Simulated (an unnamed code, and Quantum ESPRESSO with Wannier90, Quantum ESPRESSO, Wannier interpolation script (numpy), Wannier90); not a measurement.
## FeO: Hall conductivities by two programs

The same cell of FeO goes through two programs. Which numbers are robust?

Calculated with the unnamed code, and Quantum ESPRESSO with Wannier90; PBEsol, plane waves, spinors with spin–orbit coupling; Wannier interpolation.

Most raw output is cut from this account.

The database entry behind the starting cell differs from later determinations by our own check (inexact against later determinations), so it need not match the best structure at ambient conditions.

## 1. Set-up

The structure is cubic, space group Fm-3m (No. 225). Conventional cell: a = 4.311 Å, b = 4.311 Å, c = 4.311 Å, α = 90.00°, β = 90.00°, γ = 90.00°. Nearest to Fe lie 6 O at 2.16 Å. O has 6 Fe at 2.16 Å nearest. Farther neighbours and most contacts between anions are not listed.

The cell is taken from the Crystallography Open Database. 

## 2. The state with spin–orbit coupling, the unnamed code

Anomalous and spin Hall currents need spin–orbit coupling here, so the states are spinors from the start. The run fixes the density and the energy scale for the windows of the Wannier step. With the coupling on, the direction of the moments lowers the symmetry and decides which components may be finite. A path through the zone is solved too, as a test for the model.

Starting order: parallel moments, majority spin along (0.00, 0.00, 1.00).

input.yaml reads:

```yaml
crystal:
  lattice:
    - [0.0, 2.1554, 2.1554]
    - [2.1554, 0.0, 2.1554]
    - [2.1554, 2.1554, 0.0]
  atoms:
    - { symbol: Fe, position: [0.0, 0.0, 0.0], spin: 4.0, spin_axis: [0.0, 0.0, 1.0] }
    - { symbol: O, position: [0.5, 0.5, 0.5] }
kpoints:
  mp_grid: { grid: [8, 8, 8] }
  band_path:
    path:
      - [0.0, 0.0, 0.0]
      - [0.5, 0.0, 0.5]
      - [0.625, 0.25, 0.625]
      - [0.375, 0.375, 0.75]
      - [0.0, 0.0, 0.0]
      - [0.5, 0.5, 0.5]
    npoints: 15
scf:
  occupations: { method: fermi_dirac, width: 0.05 }
  n_extra_bands: 8
  max_iter: 120
  lower_state_search: "off"
hamiltonian:
  xc: pbesol
  pseudopotentials: { kind: nc_fr }
magnetization:
  noncollinear: true
  spin_orbit: true
basis:
  ecutwfc: 980.0
output:
  write_bands: true
  eigenvalues: true
checkpoint:
  write: ck
```

Command:

```sh
dft run input.yaml --threads 4 --pin off --max-ram 9216MiB --backend cpu --events-out ev --progress --plain --runs-dir out
```

It took 10 s on 4 threads of Arm Neoverse V2, shared host; peak memory 0.5 GiB.

Read from the output:

```
Fermi energy  : 14.57 eV
magnetization : 4.000 μB
```

The run ends ferromagnetic, in the typed pattern.

The cutoff lies under the one recommended for these potentials, to save time; total energies need not be converged at it.

## 3. Overlaps and projections

The dense sums are done on a tight-binding model made from this coarse mesh. The frozen window covers the Fermi energy, where the model has to be best; the outer window reaches high to give the trial orbitals states to project on.

Trial orbitals: Fe 4s, Fe 3d, O 2s and O 2p (20 spinor functions). The windows are counted from the Fermi energy of the run before: outer to 13.5 eV above it, frozen to 0.3 eV.

input.yaml, the sections that differ from step 2:

```yaml
kpoints:
  mp_grid: { grid: [8, 8, 8] }
checkpoint:
  read: ck
  post_process_only: true
output:
  wannier:
    kmesh: [6, 6, 6]
    projections:
      - { species: Fe, l: s, shell: 4 }
      - { species: Fe, l: d, shell: 3 }
      - { species: O, l: s, shell: 2 }
      - { species: O, l: p, shell: 2 }
    seedname: w
    disentanglement:
      window: [-6.36, 28.04]
      frozen_window: [-6.36, 14.86]
      conv_tol: 1.0e-07
      mix: 0.5
    minimise: true
    stability_check: false
    conv_tol: 1.0e-05
    max_iter: 1500
    write_tb: true
    ahc: { kmesh: [18, 18, 18], sigma_tolerance_s_per_cm: 50.0 }
# crystal, scf, hamiltonian, magnetization, basis: as in step 2
```

It took 20 s on 4 threads; peak memory 0.72 GiB; 74 s of CPU time.

This step gave:

| Item | Value |
| --- | --- |
| gauge-invariant spread | 12.71 Å² |
| total spread | 14.80 Å² |
| line searches of the spread | 16 |
| subspace iterations | 41 |

The run warns that some states missed the solver's threshold; the test on the path below shows whether that reached the model.

## 4. Sums over the zone

Now the model is summed over the zone. Several meshes show the convergence; the finer ones use the symmetry of the state to skip equivalent points.

A script picks the subspace from the projections, lowers the spread by a short descent, and takes spin and orbital operators from the orthonormalised projections. Pairs of states closer than 0.02 eV are damped in the spin and orbital sums (the key broadening serves the optics alone). Meshes are rounded to multiples of the Wannier mesh, and the results are averaged over the point group, which imposes its zeros and equalities. The tops of the windows are set anew from the energies on the Wannier mesh. Vectors are given as (σ_yz, σ_zx, σ_xy). The axis is that of the majority spin, which the programs print as a positive magnetization (up less down electrons); the magnetic moment of electrons points against their spin, so papers that count along it give the other sign.

berry.in reads:

```
seed = w
model = projections
fermi_energy = 14.56732
temperature = 300
threads = 4
electrons = 14
moments = -0.000 0.000 3.474  0.000 0.000 0.738
meshes = 42 42 42  84 84 84  126 126 126
reduce_mesh = true
outer_window = -6.36 27.65
frozen_window = -6.36 15.11
subspace_iterations = 15
spread_steps = 150
start = atomic
broadening = 0.05
plane = -0.0 -0.5 -0.5  0 1 0  0 0 1
plane_points = 61
node_window = 0.2
node_mesh = 14
tight_binding_limit = true
bands_file = bands.tsv
path = 0 0 0  0.5 0 0.5  0.625 0.25 0.625  0.375 0.375 0.75  0 0 0  0.5 0.5 0.5
check_window = 0.54
```

Command:

```sh
python berry.py berry.in
```

Run time: 72 s. Hardware: 4 threads; peak memory 0.37 GiB; 4.2 min of CPU time.

The model follows the run's bands within 0.54 eV of the Fermi energy to 7.4 meV r.m.s. and 36 meV at worst, inside the 50 and 400 meV that were set as limits.

On the meshes from coarse to fine the Hall conductivity along the spin axis at 300 K reads -174, -210 and -197 S/cm. The last step changes it by about 7 %.

On the meshes from coarse to fine the spin Hall component z:xy at 300 K reads -80, -86 and -83 (hbar/e) S/cm. The last step changes it by about 4 %.

T = 300 K, mesh [126, 126, 126]; the frozen window ends at +0.5 eV, and values beyond are untested. Anomalous Hall conductivity, xy against shift of the Fermi energy, zero at the neutral filling:

```csv
shift of the Fermi energy (eV),"anomalous Hall conductivity, xy (S/cm)"
-1.50,-1.3
-1.40,-3.7
-1.30,-2.6
-1.20,-2.8
-1.10,-7.7
-1.00,0.7
-0.90,-0.1
-0.80,0.1
-0.65,-16.4
-0.55,-143
-0.45,-208
-0.35,-209
-0.25,-187
-0.15,-156
-0.05,-190
0.00,-197
0.05,-165
0.15,-62.9
0.25,-278
0.35,-474
0.45,-586
0.55,-448
0.65,-242
0.80,-81.6
0.90,43.7
1.00,81
1.10,81.1
1.20,77.1
1.30,74
1.40,26.8
1.50,25.1
```

T = 300 K, mesh [126, 126, 126]; the frozen window ends at +0.5 eV, and values beyond are untested. Spin Hall conductivity, z:xy against shift of the Fermi energy, zero at the neutral filling:

```csv
shift of the Fermi energy (eV),"spin Hall conductivity, z:xy ((hbar/e) S/cm)"
-1.50,-18.2
-1.40,-18
-1.35,-18.2
-1.25,-18.6
-1.20,-18.6
-1.10,-18
-1.00,-19.3
-0.95,-20
-0.85,-19.4
-0.75,-13
-0.70,-10.9
-0.60,-40.2
-0.55,-61.6
-0.45,-84.3
-0.35,-89.3
-0.30,-87.3
-0.20,-78.4
-0.10,-68.4
-0.05,-73.9
0.00,-82.6
0.05,-81.6
0.10,-74.7
0.20,-97.5
0.30,-189
0.35,-246
0.45,-309
0.55,-246
0.60,-199
0.70,-108
0.75,-68.1
0.85,-23.7
0.95,11.4
1.00,14.4
1.10,15.4
1.20,13.9
1.25,11.7
1.35,-0.8
1.40,-5.2
1.50,-9.6
```

## 5. Self-consistent run, Quantum ESPRESSO

The second program starts from the same cell and the same pattern of moments (typed as fractions of the valence charge, somewhat larger).

Starting order: parallel moments, majority spin along (0.00, 0.00, 1.00).

scf.in reads:

```
&control
  calculation = 'scf', prefix = 'w', outdir = './tmp', pseudo_dir = './pseudo'
/
&system
  ibrav = 0, nat = 2, ntyp = 2
  ecutwfc = 77
  occupations = 'smearing', smearing = 'fd', degauss = 0.003675
  nbnd = 31
  noncolin = .true., lspinorb = .true.
  starting_magnetization(1) = 0.375, angle1(1) = 0.0000, angle2(1) = 0.0000
/
&electrons
  conv_thr = 1e-09, mixing_beta = 0.4, mixing_mode = 'plain', electron_maxstep = 100
/
CELL_PARAMETERS angstrom
 0.00000000 2.15540000 2.15540000
 2.15540000 0.00000000 2.15540000
 2.15540000 2.15540000 0.00000000
ATOMIC_SPECIES
 Fe 1.0 Fe.upf
 O 1.0 O.upf
ATOMIC_POSITIONS crystal
 Fe 0.00000000 0.00000000 0.00000000
 O 0.50000000 0.50000000 0.50000000
K_POINTS automatic
 8 8 8 0 0 0
```

Command:

```sh
OMP_NUM_THREADS=1 mpirun -n 4 pw.x -nk 4 -in scf.in > scf.out
```

This step gave:

```yaml
fermi_energy: 14.57 eV
magnetization: 0, 0, 4 μB
absolute_magnetization: 4.01 μB
```

The run ends ferromagnetic, in the typed pattern.

## 6. States on the Wannier mesh

This interface needs every point of a uniform mesh, without symmetry, and many empty states for the outer window.

nscf.in reads:

```
&control
  calculation = 'nscf', prefix = 'w', outdir = './tmp', pseudo_dir = './pseudo', verbosity = 'low'
/
&system
  ibrav = 0, nat = 2, ntyp = 2
  ecutwfc = 77
  occupations = 'smearing', smearing = 'fd', degauss = 0.003675
  nbnd = 40
  noncolin = .true., lspinorb = .true.
  starting_magnetization(1) = 0.375, angle1(1) = 0.0000, angle2(1) = 0.0000
  nosym = .true., noinv = .true.
/
&electrons
  conv_thr = 1e-09, mixing_beta = 0.4, mixing_mode = 'plain', electron_maxstep = 100, diago_full_acc = .true.
/
CELL_PARAMETERS angstrom
 0.00000000 2.15540000 2.15540000
 2.15540000 0.00000000 2.15540000
 2.15540000 2.15540000 0.00000000
ATOMIC_SPECIES
 Fe 1.0 Fe.upf
 O 1.0 O.upf
ATOMIC_POSITIONS crystal
 Fe 0.00000000 0.00000000 0.00000000
 O 0.50000000 0.50000000 0.50000000
K_POINTS crystal
216
 0.0000000000 0.0000000000 0.0000000000 0.00462963
 0.0000000000 0.0000000000 0.1666666667 0.00462963
 0.0000000000 0.0000000000 0.3333333333 0.00462963
 ... (the rest of the uniform mesh)
```

Command:

```sh
OMP_NUM_THREADS=1 mpirun -n 4 pw.x -nk 4 -in nscf.in > nscf.out
```

## 7. The interface to Wannier90

Overlaps between neighbouring points give spreads and the position operator; the spin matrices serve the spin current.

pw2wan.in reads:

```
&inputpp
  outdir = './tmp', prefix = 'w', seedname = 'w'
  write_mmn = .true., write_amn = .true., write_spn = .true., spn_formatted = .true., write_uHu = .true.
/
```

Command:

```sh
OMP_NUM_THREADS=1 mpirun -n 4 pw2wannier90.x -in pw2wan.in > pw2wannier90.out
```

## 8. Wannier90

The subspace is chosen for smoothness across the zone with the frozen states kept; with no localisation steps the functions are the projections of the trial orbitals on that subspace.

w.win reads:

```
num_wann = 20
num_bands = 32
exclude_bands = 1-8
dis_win_max = 35.12
dis_froz_max = 15.11
dis_num_iter = 100
dis_conv_tol = 1e-7
dis_mix_ratio = 0.8
num_iter = 0
conv_tol = 1e-6
conv_window = 4
num_print_cycles = 50
guiding_centres = true
spinors = true
spn_formatted = true
write_u_matrices = true
begin projections
f=0.000000,0.000000,0.000000:s;d
f=0.500000,0.500000,0.500000:s;p
end projections
begin unit_cell_cart
ang
 0.00000000 2.15540000 2.15540000
 2.15540000 0.00000000 2.15540000
 2.15540000 2.15540000 0.00000000
end unit_cell_cart
begin atoms_frac
Fe 0.00000000 0.00000000 0.00000000
O 0.50000000 0.50000000 0.50000000
end atoms_frac
mp_grid = 6 6 6
begin kpoints
 0.0000000000 0.0000000000 0.0000000000
 0.0000000000 0.0000000000 0.1666666667
 0.0000000000 0.0000000000 0.3333333333
 ... (the rest of the uniform mesh)
end kpoints
```

Command:

```sh
OMP_NUM_THREADS=1 mpirun -n 4 wannier90.x w > wannier90.out
```

This step gave:

```
gauge-invariant spread : 12.40 Å²
diagonal spread        : 1.04e-5 Å²
off-diagonal spread    : 2.977 Å²
total spread           : 15.38 Å²
```

Interpolated by postw90 (geninterp) along a path through the zone, the model misses the run's bands near the Fermi energy by 6.2 meV r.m.s. (32 meV at most).

## 9. Interpolation on dense meshes

The same sums are made on Wannier90's model.

A script takes Wannier90's subspace and gauge as they are, with no iterations of its own, and reads the exact spin matrices. Pairs of states closer than 0.02 eV are damped in the spin and orbital sums (the key broadening serves the optics alone). Meshes are rounded to multiples of the Wannier mesh, and the results are averaged over the point group, which imposes its zeros and equalities. Vectors are given as (σ_yz, σ_zx, σ_xy). The axis is that of the majority spin, which the programs print as a positive magnetization (up less down electrons); the magnetic moment of electrons points against their spin, so papers that count along it give the other sign.

berry.in reads:

```
seed = w
model = wannier90
reduce_mesh = true
fermi_energy = 14.56615
temperature = 300
threads = 4
electrons = 14
moments = 0.000 -0.000 3.454  0.000 -0.000 0.323
meshes = 42 42 42  84 84 84  126 126 126
outer_window = -6.41 35.12
frozen_window = -6.41 15.11
broadening = 0.05
plane = -0.5 -0.5 -0.0  1 0 0  0 1 0
plane_points = 61
node_window = 0.2
node_mesh = 14
```

Command:

```sh
python berry.py berry.in
```

Wall time 66 s (4 threads); peak memory 0.36 GiB.

The model follows the run's bands within 0.54 eV of the Fermi energy to 6.2 meV r.m.s. and 32 meV at worst, inside the 50 and 400 meV that were set as limits.

On the meshes from coarse to fine the Hall conductivity along the spin axis at 300 K reads -182, -222 and -215 S/cm. The last step changes it by about 3 %.

On the meshes from coarse to fine the spin Hall component z:xy at 300 K reads -83, -89 and -86 (hbar/e) S/cm. The last step changes it by about 3 %, so at the Fermi energy the sum has settled for this model.

## 10. Side by side

Potentials: norm-conserving in the unnamed code, norm-conserving in Quantum ESPRESSO (the same PseudoDojo files). Cutoffs 980 and 1047.6 eV, self-consistent meshes 8×8×8 and 8×8×8, smearing 0.05 and 0.05 eV.

```csv
quantity,unnamed code,Quantum ESPRESSO
Hall conductivity along the spin axis (S/cm),-197,-215
spin Hall conductivity ((hbar/e) S/cm),-83,-86
"miss along the path near the Fermi energy, r.m.s. (eV)",0.007398,0.0062
```

The runs together. The anomalous Hall conductivity by shift of the Fermi energy, zero at the neutral filling:

```csv
shift of the Fermi energy (eV),unnamed code (S/cm),Quantum ESPRESSO (S/cm)
-1.50,-1.3,-0.9
-1.35,-2.3,-3.7
-1.20,-2.8,-1.9
-1.05,-1.3,-1
-0.95,2.5,-7.2
-0.80,0.1,-0.9
-0.65,-16.4,-31.8
-0.50,-185,-168
-0.35,-209,-193
-0.20,-172,-161
-0.05,-190,-206
0.00,-197,-215
0.05,-165,-184
0.20,-117,-170
0.35,-474,-496
0.50,-535,-550
0.65,-242,-258
0.80,-81.6,-90.9
0.95,68.2,76.3
1.05,75.4,83.1
1.20,77.1,85.4
1.35,39.2,101
1.50,25.1,77.4
```

## 11. Size in conductance quanta

The volume an atom is 10.01 Å³, and its cube root, d = 2.16 Å, serves as a length scale. One conductance quantum over that length gives (e²/h)/d = 3.874×10⁻⁵ S / 2.16×10⁻⁸ cm = 1794 S/cm. The computed -215 S/cm is -0.12 of that. For a sample with a resistivity of 50 μΩ cm (σ = 2×10⁴ S/cm, a value assumed for the example) the Hall angle would be -215/20000 = -1.1 %.

## 12. Outcome

* Hall conductivity along the spin axis, the unnamed code: -197 S/cm
* Hall conductivity along the spin axis, Quantum ESPRESSO: -215 S/cm
* spin Hall conductivity, the unnamed code: -83 (hbar/e) S/cm
* spin Hall conductivity, Quantum ESPRESSO: -86 (hbar/e) S/cm

What this shows: The Hall conductivities, -197 and -215, differ by 8.4 % of the larger, about the size of the last mesh step (13). The spin Hall conductivities, -83 and -86, differ by 3.5 % of the larger. A shift of the Fermi energy by ±0.1 eV moves the largest component of the unnamed-code model between -197 and -108 S/cm, so doping, disorder or another functional can change it much. Leaving out the off-diagonal position elements (the tight-binding limit) moves the Hall vector by 2.0 %. Over the scan the two curves (xy) lie furthest apart at a shift of 1.40 eV (26.8 against 111), which is 14 % of the larger curve's peak. Both models are summed by one script on like meshes, so this tests the states and the Wannier functions, not the sum. The spin operators differ too: projected for the unnamed code, exact for Quantum ESPRESSO. postw90, at 0 K, on coarse meshes and at the typed Fermi energy, gives a Hall vector of (0, 0, -208) S/cm on 30×30×30 and a spin Hall component z:xy of -64.9 on 30×30×30; sums at 0 K on such meshes scatter, so these are rough checks. The self-consistent runs give net moments of 4.00 and 4.00 μB a cell. In the results only the spin Hall component with the spin along the moments is given; where spin–orbit splittings are small, it also hangs on the damping of close pairs (0.02 eV here). Only the intrinsic part is computed; wherever there are carriers, scattering adds side-jump and skew parts of either sign. The typed magnetic state was kept; it was not shown to be the lowest, and a real sample may order otherwise. Without a Hubbard U, semilocal functionals describe the d shells of such compounds poorly.

[Logs and program files are shortened in this print: banners, set-up blocks, solver, clock and traceback lines can be left out without a mark of their own.]

[Logs are printed without paths, hosts, clocks, repeated set-up lines and the standing remarks that a program may print on its own settings, such as how far it seeks lower states.]

[Hosts, paths, dates, database ids (printed as entryN), source tags and the programs' standing remarks are cut or masked in the printed files.]

[Where a cell is said to come from a database of computed structures, the database is the Materials Project.]

[Lattice constants of own cells that a recipe calls measured were typed without a cited source.]

[This study's Quantum ESPRESSO runs used version 7.5.]
